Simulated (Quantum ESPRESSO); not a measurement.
## BaO (Fm-3m): a worked LO-TO splitting

Aim: work out the LO frequency and the static dielectric constant of BaO (Fm-3m) from one linear-response run, then check them.

Method: DFT LDA, scalar-relativistic, plane waves, PseudoDojo norm-conserving pseudopotentials, in Quantum ESPRESSO 7.5.

The database entry behind the starting cell differs from later determinations by our own check (about 0.7 % short), so it need not match the best structure at ambient conditions.

## (1) The relaxed structure

Symmetry: Fm-3m, No. 225, cubic system. Conventional cell: a = 5.452 Å, b = 5.452 Å, c = 5.452 Å, α = 90.00°, β = 90.00°, γ = 90.00°. Nearest to Ba lie 6 O at 2.73 Å. O has 6 Ba at 2.73 Å nearest. Farther neighbours and most contacts between anions are not listed.

This is the cell after its relaxation at this level of theory, not the database cell from which that began.

## (2) What the response run gave

A linear-response run on the relaxed cell, with the response to an electric field; only its zone-centre results are used. Cutoff 84 Ry, k mesh 12×12×12.

The log of the run:

```text
[banners, grids, parts of the stress and lines that vanish by symmetry left out]
Program PHONON v.7.5
     Reading xml data from directory:

[...]
Exchange-correlation= PW
                           (   1   4   0   0   0   0   0)
[...]
kinetic-energy cut-off    =      84.0000  Ry
     charge density cut-off    =     336.0000  Ry
     convergence threshold     =      1.0E-18
[...]
Exchange-correlation= PW
                           (   1   4   0   0   0   0   0)
[...]
q = (   0.0000000   0.0000000   0.0000000 )
     49 Sym.Ops. (with q -> -q+G )
     G cutoff =  903.4516  (  28475 G-vectors)     FFT grid: ( 45, 45, 45)
     number of k points=    72
[...]
Mode symmetry, O_h (m-3m)  point group:
[...]
Dielectric constant
[...]
End of electric fields calculation
          Dielectric constant in cartesian axis
          (       4.328406114      -0.000000000      -0.000000000 )
          (      -0.000000000       4.328406114       0.000000000 )
          (      -0.000000000       0.000000000       4.328406114 )
          Effective charges (d Force / dE) in cartesian axis without acoustic sum rule applied (asr)
           atom    1  Ba    Mean Z*:        2.79617
      Ex  (        2.79617       -0.00000        0.00000 )
      Ey  (       -0.00000        2.79617        0.00000 )
      Ez  (        0.00000        0.00000        2.79617 )
           atom    2  O     Mean Z*:       -2.79633
      Ex  (       -2.79633        0.00000        0.00000 )
      Ey  (        0.00000       -2.79633        0.00000 )
      Ez  (        0.00000        0.00000       -2.79633 )
          Effective charges Sum: Mean:       -0.00016
[...]
Effective charges (d Force / dE) in cartesian axis with asr applied:
           atom    1  Ba    Mean Z*:        2.79625
[...]
atom    2  O     Mean Z*:       -2.79625
[...]
Representation #   1 modes #   1   2   3
[...]
End of self-consistent calculation
     Convergence has been achieved
     Representation #   2 modes #   4   5   6
[...]
End of self-consistent calculation
     Convergence has been achieved
[...]
Dielectric constant in cartesian axis
          (       4.328406114      -0.000000000      -0.000000000 )
          (      -0.000000000       4.328406114       0.000000000 )
          (      -0.000000000       0.000000000       4.328406114 )
          Effective charges (d Force / dE) in cartesian axis without acoustic sum rule applied (asr)
           atom    1  Ba    Mean Z*:        2.79617
      Ex  (        2.79617       -0.00000        0.00000 )
      Ey  (       -0.00000        2.79617        0.00000 )
      Ez  (        0.00000        0.00000        2.79617 )
           atom    2  O     Mean Z*:       -2.79633
      Ex  (       -2.79633        0.00000        0.00000 )
      Ey  (        0.00000       -2.79633        0.00000 )
      Ez  (        0.00000        0.00000       -2.79633 )
          Effective charges Sum: Mean:       -0.00016
[...]
Effective charges (d Force / dE) in cartesian axis with asr applied:
           atom    1  Ba    Mean Z*:        2.79625
[...]
atom    2  O     Mean Z*:       -2.79625
[...]
q = (    0.000000000   0.000000000   0.000000000 )
[...]
freq (    1) =      -0.027823 [THz] =      -0.928091 [cm-1]
     freq (    2) =      -0.027823 [THz] =      -0.928091 [cm-1]
     freq (    3) =      -0.027823 [THz] =      -0.928091 [cm-1]
     freq (    4) =       2.931670 [THz] =      97.789982 [cm-1]
     freq (    5) =       2.931670 [THz] =      97.789982 [cm-1]
     freq (    6) =       2.931670 [THz] =      97.789982 [cm-1]
[...]
Mode symmetry, O_h (m-3m)  point group:
     freq (   1-   3) =         -0.9  [cm-1]   --> T_1u G_15  G_4- I
     freq (   4-   6) =         97.8  [cm-1]   --> T_1u G_15  G_4- I

   JOB DONE.
```

| quantity | value |
| --- | --- |
| cell volume Ω (Å³) | 40.516 |
| mass of Ba (u) | 137.327 |
| mass of O (u) | 15.999 |
| Born charge of Ba, raw (e) | 2.796 |
| Born charge of O, raw (e) | -2.796 |
| ε∞ | 4.328 |
| ω(TO) after the sum rule (cm⁻¹) | 97.8 |

## (3) The calculation

The charges must sum to zero over the cell; taking off their mean, 0.000 e, leaves Z* = 2.796 e on Ba. In the polar mode Ba moves against O, so the reduced mass is μ = 137.33 × 16.00 / 153.33 = 14.330 u.

A longitudinal wave builds up a field that adds to the restoring force: ω(LO)² = ω(TO)² + 4π Z*² / (μ Ω ε∞), in Hartree atomic units. With μ = 26121 electron masses and Ω = 273.42 bohr³ the second term is 3.1784e-06 Ha², or 153102 cm⁻² (1 Ha = 219474.6 cm⁻¹).

So ω(LO) = √(9573 + 153102) = 403.3 cm⁻¹, and by the Lyddane-Sachs-Teller relation ε₀ = ε∞ (ω(LO)/ω(TO))² = 73.56.

## (4) Check against the program

The analysis program adds the same non-analytic term to the full matrix, here for q along (1 0 0).

The log of the run:

```text
[banner, memory and clock lines left out]
Program DYNMAT v.7.5

     Reading Dynamical Matrix from file g.dyn
     ...Force constants read
     ...epsilon and Z* read

     Polarizability (A^3 units)
     multiply by 0.474053 for Clausius-Mossotti correction
        10.731437   -0.000000   -0.000000
        -0.000000   10.731437    0.000000
        -0.000000    0.000000   10.731437

     IR activities are in (D/A)^2/amu units

# mode   [cm-1]    [THz]      IR
    1     -0.00   -0.0000    0.0000
    2      0.00    0.0000    0.0000
    3      0.00    0.0000    0.0000
    4     97.84    2.9330   12.5889
    5     97.84    2.9330   12.5889
    6    403.33   12.0915   12.5889
```

ε₀ comes from the program's run without a direction of q.

| quantity | by hand | program |
| --- | --- | --- |
| ω(LO) (cm⁻¹) | 403.3 | 403.3 |
| ε₀ | 73.56 | 73.56 |

## (5) Outcome

- TO mode: 97.84 cm⁻¹
- LO mode: 403.3 cm⁻¹
- static dielectric constant: 73.56

The LO mode of BaO (Fm-3m) lies at 403 cm⁻¹, 305 cm⁻¹ above the TO mode; the formula meets the program within 0.1 cm⁻¹, as it must for a cubic crystal with one polar mode. ω(LO)² − ω(TO)² goes with Z*²/ε∞: an error of 5 % in ε∞ would move the LO mode by 9.1 cm⁻¹, and semilocal functionals tend to overestimate ε∞. These are harmonic values at zero temperature, at the volume of this functional, for the structure held cubic; stability elsewhere in the zone is no part of this calculation.

Wall times in the study that this comes from, which may hold more runs than are used here (LDA, BaO, 2 atoms, k-mesh 12×12×12, cutoff 84 Ry), on shared hosts:

| program | run | hardware | runs | wall time |
| --- | --- | --- | --- | --- |
| Quantum ESPRESSO's pw.x | SCF | 4 MPI ranks of Arm Neoverse V1 | 1 | 21 s |
| Quantum ESPRESSO's ph.x | phonons by linear response | 4 MPI ranks of Arm Neoverse V1 | 1 | 5.6 min |
| Quantum ESPRESSO's dynmat.x | zone-centre modes, IR and Raman | 1 thread of Arm Neoverse V1 | 2 | 0.46 s each |

Each time is that of one step. Some steps read the files of earlier runs, which need not all be listed here.

[Host names and launcher messages were left out of these logs when they were recorded.]

[Logs are printed without paths, hosts, clocks, repeated set-up lines and the standing remarks that a program may print on its own settings, such as how far it seeks lower states.]

[Hosts, paths, dates, database ids (printed as entryN), source tags and the programs' standing remarks are cut or masked in the printed files.]
